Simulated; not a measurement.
# BP (F-43m): Mg_i (void), q = +2, part 2 of 2

How does the lattice of BP (F-43m) respond to Mg_i (void) at charge +2, and which states lie at the filling edge? The model is a cell of 54 host atoms with 1 Mg put in.

Plane-wave PAW DFT, r2SCAN; relaxation and single points of a defect supercell at fixed charge in a uniform background.

So far: Starting point; Geometry, r2SCAN.

**3. Single point**

Level of this step: plane-wave PAW DFT, r2SCAN; single point of a charged defect supercell on the structure relaxed with r2SCAN; PAW set soft_1.

This run also reports how far each state near the gap is spread.

Contents of qp2.point/input.yaml:

```yaml
crystal:
  checkpoint: "../qp2.relax.run"
  host: checkpoint
total_charge: 2
basis:
  ecutwfc: 500
  xc_grid: 2
hamiltonian:
  xc: r2scan
  pseudopotentials: { kind: paw, paw: { folder: soft_1 } }
kpoints:
  mp_grid: { grid: [2, 2, 2], shift: [0.5, 0.5, 0.5] }
scf:
  occupations: { method: fixed }
  max_iter: 100
output:
  forces: true
  eigenvalues: true
  charged_corrections:
    epsilon: 9.31
    static_epsilon: 9.42
    defect_position: [0.75, 0.083333, 0.75]
  eigenstates: { localisation: true }
  populations: true
  band_densities: [{ bands: [v1, v1] }, { bands: [c1, c1] }]
  write_density: true
  write_potential: true
  volumetric_format: npy
  elf: true
checkpoint:
  read: "../qp2.relax.run"
  write: "../qp2.point.run"
  compress: false
  write_wavefunctions: false
  write_every: 100000
```

Launch:

```console
$ dft run input.yaml --threads 4 --pin off --max-ram 7536MiB --backend cpu --events-out ev --progress --plain --runs-dir out
```

Numbers of over 12 decimals in the logs are rounded to 6 here.

Output:

```text
[...]
Warning: at least one further symmetry operation maps every atom of the structure, as the run holds it, onto an atom to within 3.34e-5 (fractional), and is not used: no operation is sought that the atoms, as the run holds them, miss by more than 2.00e-5, [...]
crystal.checkpoint: the structure is that of <dir>, a `relax` run, at its step 5: its result, under r2scan at a charge of 2 e; 55 atoms read, 0 with a starting moment; crystal.structure_sha256 for this input is
[...]
Crystal: 55 atoms, lattice volume = 630.129 Å³
Basis set: ecut = 500 eV, 16049 PW (Γ), exchange–correlation on 144×144×144 points (8 copies of the dense FFT grid, shifted against one another)
Bands: 167, of which v1, the nominal top of the filled ones, is band 112 counted from 1 (111 counted from 0)
Symmetry: 1 space group operations
[...]
k-points: 4 of 8 (time reversal used)
[...]
SCF iter   1: F=—  HF=-26692.905165 eV  |F-HF|=—  |Δ(HF+E_count)|=         —  Δρ=2.11e-6  dr2=1.73e-8  dr2_τ=3.03e-10  ethr=2.45e-11  ⟨swp⟩=3.0  Hψ=1577  notcnv=0
[...]
SCF iter   2: F=-26692.905165 eV  HF=-26692.905165 eV  |F-HF|=5.94e-9  |Δ(HF+E_count)|=   9.45e-9  Δρ=1.31e-6  dr2=6.71e-9  dr2_τ=1.14e-10  ethr=7.74e-12  ⟨swp⟩=8.0  Hψ=3136  notcnv=0
SCF 1 converged in 2 iterations: F = -26692.905165 eV  dr2 = 6.71e-9
[...]
SCF converged after 2 iterations
Free energy (F): -26692.905165 eV
[...]
Internal energy: -26692.905165 eV  (E = F + TS)
E sigma→0 (E₀):  -26692.905165 eV
Fermi energy:    9.233245 eV
[...]
--- Forces (eV/Å), atoms counted from 1 ---
  atom   1  B      0.00292481     0.00253842     0.00174968
  atom   2  P     -0.00317180    -0.00246667    -0.00293542
  [... 2 atoms left out ...]
  atom   5  B      0.00539735     0.00180901     0.00217490
  [... 16 atoms left out ...]
  atom  22  P     -0.00825594    -0.00134258    -0.00847082
  [... 13 atoms left out ...]
  atom  36  P     -0.00697923    -0.00878976    -0.00122816
  atom  37  B      0.00080415     0.00009731     0.00681972
  [... 2 atoms left out ...]
  atom  40  P     -0.00067398     0.00339970    -0.00122166
  atom  41  B     -0.00322050    -0.00487998    -0.00474081
  [... 5 atoms left out ...]
  atom  47  B      0.00131384     0.00721315    -0.00027349
  [... 4 atoms left out ...]
  atom  52  P     -0.00155912    -0.00727492    -0.00632696
  [... 1 atom left out ...]
  atom  54  P      0.00025916    -0.00096598     0.00373993
  atom  55  Mg     0.00462617     0.00311674     0.00256278
  max |Σ_I F_I| component: 2.95e-3 eV/Å
--- Charged-cell corrections in eV (Makov–Payne, q = +2.000 e, ε = 9.310 of the electrons, 9.420 with the ions) ---
[...]
E_corr1          = +1.042146  (monopole, q²α_M/2εL)
  F Makov-Payne    = n/a  (the rows are of the electrons' constant alone; dft place-levels tells what screens the charge)
[...]
--- Band table (eV) ---
[...]
[... further k-points left out ...]
--- Löwdin populations: 55 sites ---
  site symbol       q [e]
     0      B      3.6226
     1      P      4.2641
  [... 2 atoms left out ...]
     4      B      3.7003
  [... 16 atoms left out ...]
    21      P      4.3813
  [... 13 atoms left out ...]
    35      P      4.3813
    36      B      3.7002
  [... 2 atoms left out ...]
    39      P      4.3813
    40      B      3.7002
  [... 5 atoms left out ...]
    46      B      3.7003
  [... 4 atoms left out ...]
    51      P      4.3812
  [... 1 atom left out ...]
    53      P      4.3813
    54     Mg      8.3011
  spilling = 0.008232 (of n_electrons = 224.000000)
--- Band densities, each state counted as filled ---
  window                                       electrons  max residual (eV)  cut levels
  bands: [v1, v1]                               2.000000             2.0e-9           1
  bands: [c1, c1]                               2.000000             2.2e-5           1
```

The job ended after 27 s (4 threads of Arm Neoverse V1, shared host; peak memory 2.6 GiB; 1.8 min of CPU time).

States next to the filling edge at the first k-point, on the run's own zero (eigenstates.tsv). The participation number counts the atoms that a state is spread over, of 55; bands count from 0.

| spin | band | energy (eV) | occupation | participation | largest share on | share |
| --- | --- | --- | --- | --- | --- | --- |
| both | 106 | 7.967 | 2.00 | 46.5 | P4 | 0.03 |
| both | 107 | 8.277 | 2.00 | 53.0 | B33 | 0.03 |
| both | 108 | 8.277 | 2.00 | 53.0 | B33 | 0.03 |
| both | 109 | 8.457 | 2.00 | 51.7 | B33 | 0.03 |
| both | 110 | 9.233 | 2.00 | 52.6 | B15 | 0.03 |
| both | 111 | 9.233 | 2.00 | 52.6 | B27 | 0.03 |
| both | 112 | 11.145 | 0.00 | 49.0 | P54 | 0.04 |
| both | 113 | 11.145 | 0.00 | 49.1 | P24 | 0.04 |
| both | 114 | 11.189 | 0.00 | 47.5 | B41 | 0.04 |
| both | 115 | 11.483 | 0.00 | 44.2 | B47 | 0.04 |
| both | 116 | 11.483 | 0.00 | 44.2 | B5 | 0.04 |

Under r2SCAN at the first k-point of a 2×2×2 shifted mesh, the highest filled state is spread over 53 of 55 atoms, and the lowest empty one, 1.91 eV above it, is spread over 49 of 55 atoms.

Valence electrons by atom (Löwdin), nearest atoms first, with the excess over far atoms of the same element, which can also hold differences between inequivalent host sites (the log counts sites from 0):

| atom | distance from the centre (Å) | electrons | excess |
| --- | --- | --- | --- |
| Mg55 | 0.01 | 8.301 | - |
| B41 | 2.07 | 3.700 | 0.081 |
| B5 | 2.07 | 3.700 | 0.081 |
| B37 | 2.08 | 3.700 | 0.081 |
| B47 | 2.08 | 3.700 | 0.081 |
| P52 | 2.37 | 4.381 | 0.121 |
| P36 | 2.38 | 4.381 | 0.121 |
| P22 | 2.38 | 4.381 | 0.121 |

Smooth density of the highest filled band in the ac plane at fractional y = 0.083, through the centre, with atoms of Mg within 0.45 Å of it.

Ten steps, logarithmic in the rise over the least value, from '0' (0.00 × 1e-2 Å⁻³) to '9' (1.79 × 1e-2 Å⁻³), each cell a mean:
```
864213699864213688753114799
875421478875321367764322478
665432146765321135665321146
333333212343222223343322212
011123432111113333222123321
100024553100023444321134442
200025676310024665312135665
531025798741014677533225677
753214799964213688754323688
865312579975421467765432467
654321246765431135654432135
333222222443322212333222112
000013331111123331001113321
100024553100024553100024553
310025776310025776410025676
641125798741025798741025798
864213799964214799864213799
875422479975422579875422478
665432246765431246765432146
333333222343322113343333212
111123332111112321111123332
100024543100013443100024553
300024665310024665300025676
631014788641014687531025798
```
Columns run along a (9.6 Å), rows up along c (9.6 Å). Atoms in or near the plane, at fractional coordinates: Mg at (0.75, 0.75).

Smooth density of the lowest empty band in the ac plane at fractional y = 0.083, through the centre, with atoms of Mg within 0.45 Å of it.

Values in units of 1e-3 Å⁻³, 13 rows by 16 columns, each cell a mean:
```
4.0 2.9 1.7 1.3 1.9 3.6 3.7 3.0 2.6 3.1 7.6 8.2 4.1 2.3 2.0 2.6
2.2 3.3 3.7 3.1 1.8 1.5 2.9 5.3 6.9 5.3 3.9 5.6 6.8 6.6 4.0 1.8
1.3 1.9 2.8 3.4 2.4 1.3 1.7 3.9 7.0 7.2 3.8 2.2 3.5 6.9 6.2 2.7
3.6 1.8 1.4 1.9 3.0 2.5 1.6 2.0 4.0 7.2 7.0 3.5 1.9 3.5 7.2 7.2
8.3 4.7 2.2 1.2 1.9 3.8 2.8 1.8 2.1 3.4 7.2 7.7 4.7 3.5 4.7 7.7
5.0 7.2 6.1 3.7 2.0 2.5 3.5 3.8 3.9 2.8 2.9 6.0 7.3 7.4 4.8 2.5
1.9 4.1 5.9 5.2 2.5 1.2 1.8 3.3 4.6 3.5 1.8 2.4 4.5 6.6 5.7 2.5
2.2 2.1 2.7 3.5 3.4 2.1 1.3 1.6 2.9 3.6 2.4 1.5 1.8 2.7 3.8 3.4
4.1 2.1 1.2 1.5 3.0 4.4 2.6 1.3 1.5 3.0 3.8 2.8 1.5 1.2 2.0 3.8
3.2 3.2 2.5 2.0 1.5 2.6 3.7 3.2 2.8 2.0 1.7 2.8 2.8 2.5 1.9 1.7
1.2 2.6 3.8 3.6 1.9 1.2 2.6 4.8 6.2 3.9 1.4 1.3 2.7 3.9 3.0 1.1
1.2 1.6 2.5 3.3 2.7 1.7 1.9 3.5 6.3 6.7 3.5 1.6 1.8 2.8 3.6 2.2
2.7 1.4 1.0 1.8 3.6 3.9 2.4 1.9 2.9 6.5 7.9 4.0 1.6 1.4 3.0 3.9
```
Columns run along a (9.6 Å), rows up along c (9.6 Å). Atoms in or near the plane, at fractional coordinates: Mg at (0.75, 0.75).

Electrostatic potential energy in the ac plane at fractional y = 0.083, through the centre, with atoms of Mg within 0.45 Å of it. With pseudopotentials it is smooth inside the atoms' cores, unlike the true potential.

Ten even steps from '0' (-7 eV) to '9' (13 eV), each cell a mean:
```
268999730379999741478999740
468999874468998875568899874
778988888788888876567888888
999988899999988875213678899
999999899999998873000057899
999999889999999875000016789
899998767899998776300004677
689998633689998644531004554
268999730279998731466446651
368899874468998864467777775
778888888778988887778888888
999988899999988899999988899
999999899999999899999999899
999999889999999889999999889
899998777899998767899998777
689998633689998633689998643
278999730279999730279999730
368999874468999874468999874
778988888778988888778988888
999988899999988899999988899
999999899999998899999999899
999999889999998889999999889
899998767899998767899998767
689998633689998633689998632
```
Columns run along a (9.6 Å; values clipped at the 3rd and 97th percentile), rows up along c (9.6 Å). Atoms in or near the plane, at fractional coordinates: Mg at (0.75, 0.75).

From the caveats of place-levels on the r2SCAN run of this state at a 2×2×2 shifted mesh, each cut to its opening words:

- charge +2: how wide its charge is, is not read beside other atoms or cores, and a band state would take no correction

**4. Outcome**

```
charge                                                                 : +2
total moment                                                           : none, the run has no spin polarisation
energy gained in the first finished relaxation of this state as set up : 3.25 eV, from the start as set up
largest displacement from the places given at the start                : 0.11 Å
neighbours of Mg55                                                     : B 2.08, B 2.08, B 2.08, B 2.08, P 2.38, P 2.38, P 2.38, P 2.38, P 2.38, P 2.38 Å
correction by place-levels, image charge and alignment (r2SCAN)        : 1.52 eV
highest filled state at the first k-point                              : spread over 53 of 55 atoms
lowest empty state at the first k-point                                : 1.91 eV above it, spread over 49 of 55 atoms
```

**Reading.** At charge +2 the cell relaxes by 3.25 eV from its start (a figure that depends in part on that start) in its first finished relaxation; after the last one (r2SCAN) atoms stand up to 0.11 Å from the places given at the start; at the first k-point the highest filled state is spread over 53 of 55 atoms and the lowest empty one lies 1.91 eV above it. place-levels (r2SCAN) holds charge +2 at 0 μB, and puts (+2/+1) at 0.87 eV above the valence top, with a gap of 1.41 eV. The energy fell by 3.253 eV from the randomly displaced start; against the sites as typed, P22 ends farthest off, by 0.11 Å, once the mean shift is taken out. Keep in mind: r2SCAN makes the gap too small and tends to spread out bound carriers.

[Logs are printed without paths, hosts, clocks, repeated set-up lines and the standing remarks that a program may print on its own settings, such as how far it seeks lower states.]

[Hosts, paths, dates, database ids (printed as entryN), source tags and the programs' standing remarks are cut or masked in the printed files.]

[A defect's name tells the site on which it was built; relaxed atoms can leave that site.]

[For some hosts the program warned that the k-mesh of the response run may be too coarse for force constants and the static dielectric constant; such warnings are not shown here.]
